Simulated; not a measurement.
# Quasiparticle gap of ZrS3 (layers cut from the bulk crystal), part 2 of 2

Wanted: the fundamental gap of ZrS3 (layers cut from the bulk crystal) with a many-body correction, and what it costs.

PBE, then G0W0 on it, plane waves, PAW. Known limits of the many-body steps: not at the basis limit; coarse mesh for a sheet; no spin-orbit coupling.

So far. Step 3 (The PBE band structure): The gap is indirect, with the least direct gap 0.09 eV higher.

### Step 4. G0W0 on the 4×4×1 mesh

Now the one-shot GW correction: screening in the RPA, then the self-energy of the levels asked for. This step takes PAW set soft_1 files.

This step: G0W0 on PBE, plane waves, PAW; PAW set soft_1.

Contents of input.yaml:

```yaml
crystal:
  lattice:
    - [5.1089150974, 0.0, 0.0]
    - [0.0, 3.6117255699, 0.0]
    - [0.0, 0.0, 35.0]
  atoms:
    - { symbol: S, position: [0.8797050405, 0.75, 0.4157872515] }
    - { symbol: S, position: [0.4714491674, 0.75, 0.4158064238] }
    - { symbol: Zr, position: [0.6756376397, 0.25, 0.4605983688] }
    - { symbol: S, position: [0.175629567, 0.25, 0.4859499107] }
    - { symbol: S, position: [0.675641243, 0.75, 0.5140500893] }
    - { symbol: Zr, position: [0.1756331703, 0.75, 0.5394016312] }
    - { symbol: S, position: [0.3798216426, 0.25, 0.5841935762] }
    - { symbol: S, position: [0.9715657695, 0.25, 0.5842127485] }
  periodic: [true, true, false]
kpoints:
  mp_grid: { grid: [4, 4, 1] }
hamiltonian:
  xc: pbe
  pseudopotentials: { kind: paw, paw: { folder: soft_1 } }
scf:
  occupations: { method: fixed }
  convergence: { dr2_threshold: 1.0e-10 }
gw:
  n_empty_bands: 442
  ecut_chi: 45.0
  qp_bands: [v2, c2]
  qp_kpoints: band_edges
  screening: { model: contour_deformation }
```

Launch:

```console
$ dft run input.yaml --threads 4 --pin off --max-ram 17510MiB --backend cpu --events-out ev --progress --plain --runs-dir out
```

Numbers of over 12 decimals in the logs are rounded to 6 here.

The log of the run:

```text
[...]
Crystal: 8 atoms, lattice volume = 645.820 Å³
Basis set: ecut = 420 eV, 12585 PW (Γ)
Bands: 38, of which v1, the nominal top of the filled ones, is band 30 counted from 1 (29 counted from 0)
Symmetry: 4 space group operations
[...]
k-points: 9 of 16
[...]
SCF iter   1: F=—  HF=-13791.248673 eV  |F-HF|=—  |Δ(HF+E_count)|=         —  Δρ=2.28e-2  dr2=5.04e0  ethr=3.10e-3  ⟨swp⟩=7.3  Hψ=1923  notcnv=0  defer=53
[...]
SCF iter  12: F=-13789.871931 eV  HF=-13789.871931 eV  |F-HF|=1.04e-10  |Δ(HF+E_count)|=  3.78e-10  Δρ=8.80e-8  dr2=9.12e-11  ethr=1.00e-12  ⟨swp⟩=18.4  Hψ=2263  notcnv=0
SCF 1 converged in 12 iterations: F = -13789.871931 eV  dr2 = 9.12e-11
[...]
G₀W₀ screening: q 1/9
[... further progress lines ...]
SCF converged after 12 iterations
Free energy (F): -13789.871931 eV
[...]
Internal energy: -13789.871931 eV  (E = F + TS)
E sigma→0 (E₀):  -13789.871931 eV
Fermi energy:    -5.958426 eV
[...]
--- Band table (eV; the first three rows and the last of 9) ---
  k-point 0: bands = [... 26 lower, -6.3279, -6.2771, -6.0507, -6.0427, -4.8657, -4.3425, -2.4901, -2.4764, ... 4 higher]
  k-point 1: bands = [... 26 lower, -7.0292, -6.9226, -6.5502, -6.5267, -3.6488, -3.2921, -2.3454, -2.2739, ... 4 higher]
  k-point 2: bands = [... 26 lower, -7.5727, -7.5727, -6.7323, -6.7323, -2.6031, -2.6031, -2.3655, -2.3655, ... 4 higher]
  k-point 8: bands = [... 26 lower, -7.4831, -7.4831, -6.9349, -6.9349, -4.2166, -4.2166, -2.6948, -2.6948, ... 4 higher]
--- G₀W₀: contour deformation, 7 samples at zero and on the imaginary axis and 1 off it, 16 q-points, 442 empty bands' worth ---
  eigenvalues of the whole cell's RPA ε∞ on this k-mesh (on a slab, of 1 + 4πα/V) = 1.2059, 2.7864, 3.5276; static W/v taken at q = 0 is 0.504468
  gw.qp_kpoints: band_edges: 3 of 9 stored k-points solved, in 1 pass; an edge of the gap read off the rows below is read off those points alone
    valence top: of the k-points left out ik 1 came nearest to being solved in a further pass, in band 30 (counted from 1, as in the quasiparticle table): it holds the edge there only if its correction is more favourable than any solved in that band by at least 0.537 eV; those differ by 0.076 eV
    conduction bottom: of the k-points left out ik 7 came nearest to being solved in a further pass, in band 31 (counted from 1, as in the quasiparticle table): it holds the edge there only if its correction is more favourable than any solved in that band by at least 0.547 eV; those differ by 0.085 eV
    ik  band        ε_KS         Σx   Σc(E_QP)       V_xc       Z   E_QP_lin       E_QP  E_QP is
     0    29     -6.0507   -18.4942     2.2554   -16.0610  0.7460    -6.2294    -6.2285  root
     0    30     -6.0427   -18.1278     1.9104   -16.0677  0.7464    -6.1929    -6.1923  root
     0    31     -4.8657    -9.2770    -4.0712   -14.2142  0.7552    -3.9700    -3.9997  root
     0    32     -4.3425    -9.7503    -4.4099   -15.1191  0.7457    -3.3417    -3.3837  root
     3    29     -6.2587   -18.1450     2.0294   -15.8830  0.7389    -6.4928    -6.4912  root
     3    30     -5.9584   -18.3573     2.0862   -16.0901  0.7442    -6.1403    -6.1394  root
     3    31     -4.6106    -9.5923    -4.1584   -14.6518  0.7509    -3.6764    -3.7094  root
     3    32     -4.3390    -9.8543    -4.3728   -15.1857  0.7457    -3.3389    -3.3805  root
     6    29     -6.1563   -18.2181     2.1220   -15.8701  0.7409    -6.3837    -6.3823  root
     6    30     -6.1559   -18.2181     2.1220   -15.8700  0.7409    -6.3834    -6.3819  root
     6    31     -4.5118    -9.8402    -3.8346   -14.6259  0.7485    -3.5231    -3.5608  root
     6    32     -4.5112    -9.8402    -3.8355   -14.6266  0.7485    -3.5225    -3.5602  root
```

Run time: 3.8 min. Hardware: 4 threads of Arm Neoverse V2, shared host; peak memory 4 GiB; 15 min of CPU time.

Numbers from this step:

```yaml
bands_summed: 472
plane_waves_in_the_screening_matrix: 429
q_points_in_the_mesh: 16
g0w0_gap_on_the_mesh: 2.140 eV
k_of_the_valence_top: 0.25, 0, 0
k_of_the_conduction_bottom: 0, 0, 0
starting_gap_on_the_mesh: 1.093 eV
z_at_the_valence_top: 0.7442
z_at_the_conduction_bottom: 0.7552
least_direct_g0w0_gap_on_the_computed_points: 2.193 eV
```

The gap on the mesh goes from 1.09 eV to 2.14 eV, a correction of +1.05 eV. Between the two edge states, bare exchange in place of the xc potential would open the gap by 7.20 eV, and correlation takes back 6.16 eV.

Limits: finite bands, cutoff and mesh; coarse mesh for a sheet; no spin-orbit coupling. v1 is the top filled band, c1 the lowest empty one. The levels before and after the correction (eV, zero at the valence-band top of each column):

|  | conduction bottom | valence top |
| --- | --- | --- |
| Kohn-Sham | 1.09 | 0.00 |
| G0W0 | 2.14 | 0.00 |

|  | level | occupation | energy (eV) |
| --- | --- | --- | --- |
| Kohn-Sham | Γ v2 | 2 | -0.092 |
| Kohn-Sham | Γ v1 | 2 | -0.084 |
| Kohn-Sham | Γ c1 | 0 | 1.093 |
| Kohn-Sham | Γ c2 | 0 | 1.616 |
| Kohn-Sham | (0.25 0 0) v2 | 2 | -0.300 |
| Kohn-Sham | (0.25 0 0) v1 | 2 | 0.000 |
| Kohn-Sham | (0.25 0 0) c1 | 0 | 1.348 |
| Kohn-Sham | (0.25 0 0) c2 | 0 | 1.619 |
| G0W0 | Γ v2 | 2 | -0.089 |
| G0W0 | Γ v1 | 2 | -0.053 |
| G0W0 | Γ c1 | 0 | 2.140 |
| G0W0 | Γ c2 | 0 | 2.756 |
| G0W0 | (0.25 0 0) v2 | 2 | -0.352 |
| G0W0 | (0.25 0 0) v1 | 2 | 0.000 |
| G0W0 | (0.25 0 0) c1 | 0 | 2.430 |
| G0W0 | (0.25 0 0) c2 | 0 | 2.759 |

The parts of the quasiparticle energy at the two band edges (eV; QP = start + Σx + Σc − Vxc):

| run | edge | start | Σx | Σc | Vxc | Z | QP |
| --- | --- | --- | --- | --- | --- | --- | --- |
| G0W0 | valence top | -5.96 | -18.36 | 2.09 | -16.09 | 0.74 | -6.14 |
| G0W0 | conduction bottom | -4.87 | -9.28 | -4.07 | -14.21 | 0.76 | -4.00 |

The mesh misses an edge: the PBE gap is 1.09 eV on it and 1.09 eV over path and its own mesh together. Taking the shift of +1.05 eV as rigid gives 2.13 eV for the zone.

### Step 5. What spin-orbit coupling does to the gap

The many-body steps leave out spin-orbit coupling, so its effect is taken from a two-component run, with twice the bands.

This step: DFT, PBE with spin-orbit coupling, plane waves, PAW; PAW set soft_1.

Edit input.yaml of step 4 so:

```diff
@@ -16,14 +16,18 @@
 kpoints:
-  mp_grid: { grid: [4, 4, 1] }
+  mp_grid: { grid: [4, 6, 1] }
+  band_path:
+    path: [[0, 0, 0], [0.5, 0, 0], [0.5, 0.5, 0], [0, 0.5, 0], [0, 0, 0]]
+    npoints: 10
 hamiltonian:
   xc: pbe
-  pseudopotentials: { kind: paw, paw: { folder: soft_1 } }
+  pseudopotentials: { kind: paw_fr, paw: { folder: soft_1 } }
 scf:
-  occupations: { method: fixed }
-  convergence: { dr2_threshold: 1.0e-10 }
-gw:
-  n_empty_bands: 442
-  ecut_chi: 45.0
-  qp_bands: [v2, c2]
-  qp_kpoints: band_edges
-  screening: { model: contour_deformation }
+  occupations: { method: fermi_dirac, width: 0.02 }
+  n_extra_bands: 12
+magnetization:
+  noncollinear: true
+  spin_orbit: true
+output:
+  eigenvalues: true
+  forces: true
+  stress: true
```

The log of the run:

```text
[...]
non-collinear run that drives no moment, with spin-orbit: no starting moment large enough to seed its density (crystal.atoms[].spin), no starting occupations that ask for one, no magnetisation constraint and no magnetic field, so the semilocal B_xc is pinned to zero
Crystal: 8 atoms, lattice volume = 645.820 Å³
Basis set: ecut = 420 eV, 12585 PW (Γ), exchange–correlation on 72×50×480 points (8 copies of the dense FFT grid, shifted against one another)
Bands: 72, of which v1, the nominal top of the filled ones, is band 60 counted from 1 (59 counted from 0)
Symmetry: 4 space group operations + 4 with time reversal
[...]
k-points: 12 of 24
Projection manifold: j_resolved (fully-relativistic pseudo-atomic orbitals)
[...]
SCF iter   1: F=—  HF=-13793.015181 eV  |F-HF|=—  |Δ(HF+E_count)|=         —  Δρ=2.28e-2  dr2=5.02e0  dr2_m=0.00e0 (ungated)  ethr=3.10e-3  |M|=0.00e0 ∫|m|=0.00e0 μB  |m|>n=0.0e0 m-floor=0.0e0 τ_xc=0.0e0  β_m=0.30  ⟨swp⟩=12.0  Hψ=3274  notcnv=0
[...]
spin=Noncollinear: Resta preconditioning applied to the charge; magnetization (m_x, m_y, m_z) channels mix plain (no charge-response kernel on spin).
SCF iter   2: F=—  HF=-13791.935697 eV  |F-HF|=—  |Δ(HF+E_count)|=    1.08e0  Δρ=1.40e-2  dr2=1.38e0  dr2_m=0.00e0 (ungated)  ethr=3.10e-3  |M|=0.00e0 ∫|m|=0.00e0 μB  |m|>n=0.0e0 m-floor=0.0e0 τ_xc=0.0e0  β_m=0.46  ⟨swp⟩=3.8  Hψ=860  notcnv=0  defer=80
[...]
site 3: m = (+0.0000, +0.0000, +0.0000) μB, |m| = 0.0000 μB  (R = 1.07 Å)
  site 4: m = (+0.0000, +0.0000, +0.0000) μB, |m| = 0.0000 μB  (R = 1.07 Å)
  site 5: m = (+0.0000, +0.0000, +0.0000) μB, |m| = 0.0000 μB  (R = 1.07 Å)
  site 6: m = (+0.0000, +0.0000, +0.0000) μB, |m| = 0.0000 μB  (R = 0.86 Å)
  site 7: m = (+0.0000, +0.0000, +0.0000) μB, |m| = 0.0000 μB  (R = 0.86 Å)
Free energy (F): -13791.645451 eV
[...]
Internal energy: -13791.645451 eV  (E = F + TS)
E sigma→0 (E₀):  -13791.645451 eV
Fermi energy:    -5.408780 eV
[...]
--- Forces (eV/Å), atoms counted from 1 ---
  atom   1  S     -0.01817690     0.00000000    -0.11025702
  atom   2  S      0.01831429    -0.00000000    -0.11092343
  atom   3  Zr    -0.00016591     0.00000000    -0.08064012
  atom   4  S      0.00005924    -0.00000000    -0.01665848
  atom   5  S     -0.00005924     0.00000000     0.01665848
  atom   6  Zr     0.00016591    -0.00000000     0.08064012
  atom   7  S     -0.01831429     0.00000000     0.11092343
  atom   8  S      0.01817690    -0.00000000     0.11025702
  max |Σ_I F_I| component: 1.39e-17 eV/Å
--- 2D stress c σ (N/m, compression-positive) ---
        2.204570      -0.000000       0.000000
       -0.000000       2.252278       0.000000
        0.000000       0.000000       0.000000
  P = ½ c Tr σ = 2.2284 N/m
--- Band table (eV; the first three rows and the last of 12) ---
  k-point 0: bands = [... 56 lower, -6.0877, -6.0877, -6.0258, -6.0258, -4.8674, -4.8674, -4.3423, -4.3423, ... 8 higher]
  k-point 1: bands = [... 56 lower, -6.4292, -6.4292, -6.3742, -6.3742, -4.1898, -4.1898, -3.6822, -3.6822, ... 8 higher]
  k-point 2: bands = [... 56 lower, -6.6917, -6.6917, -6.5947, -6.5947, -3.1282, -3.1282, -2.9759, -2.9759, ... 8 higher]
  k-point 11: bands = [... 56 lower, -6.9401, -6.9401, -6.9401, -6.9401, -4.2196, -4.2196, -4.2196, -4.2196, ... 8 higher]
[key lines of the parts left out:]
SCF converged after 10 iterations
Magnetization: |M| = 0.0000 μB,  M = (+0.0000, +0.0000, +0.0000) μB
```

Wall time 2.3 min (4 threads); peak memory 3.2 GiB.

This step gave:

* filled bands: 60
* gap: 1.085 eV
* valence top at: k = (0.200, 0.000, 0.000)
* conduction bottom at: Γ
* least direct gap: 1.158 eV
* cell height: 35 Å
* thickness between outer atoms: 5.895 Å
* ionisation potential (top face): 5.952 eV
* electron affinity (top face): 4.867 eV

The gap is that of PBE.

With spin-orbit coupling the PBE gap goes from 1.086 eV to 1.085 eV, a change of −0.001 eV, read at the same corners and edge points and on the mesh. Added to the G0W0 gap, 2.133 eV (2.140 eV on the mesh, less 0.006 eV for edges off it), it gives 2.132 eV.

### Step 6. What came out

| Quantity | Value |
| --- | --- |
| PBE gap | 1.09 eV, indirect |
| G0W0 gap on the mesh | 2.14 eV, from k = (0.250, 0.000, 0.000) to k = Γ |
| G0W0 gap over the zone (rigid shift) | 2.13 eV |
| with the spin-orbit change | 2.13 eV |
| GW settings | 4×4×1 mesh, 442 empty bands, screening to 45 eV, PAW set soft_1 files |
| known limits | not at the basis limit; coarse mesh for a sheet |

The correction moves the gap on the mesh from 1.09 eV to 2.14 eV (+1.05 eV): the valence edge shifts by −0.18 eV and the conduction edge by +0.87 eV on the run's own scale; in a sheet such absolute shifts are far from their band limit. Z is 0.74 and 0.76 at the edges, as usual for well-defined quasiparticles. The GW step took 3.8 min, about 16 times the 15 s of the PBE step. The run is at finite bands, cutoff and mesh; with a second rung (472 bands and 45 eV gave 2.14 eV, 843 bands and 67.5 eV 2.20 eV), a line in one over the bands estimates the limit at 2.27 eV on this mesh. The mesh in the plane is coarse for a sheet; gap and any exciton binding can still move on denser ones.

[Paths, hosts, dates, memory and timing lines, banners, echoed tables and standing remarks are left out of the program output.]

[Logs are printed without paths, hosts, clocks, repeated set-up lines and the standing remarks that a program may print on its own settings, such as how far it seeks lower states.]

[Runs of the session that timed out or met a known fault of the program may be left out.]

[Cells called generated may have been cut or substituted from an entry of the Crystallography Open Database or the Materials Project.]

[Hosts, paths, dates, database ids (printed as entryN), source tags and the programs' standing remarks are cut or masked in the printed files.]
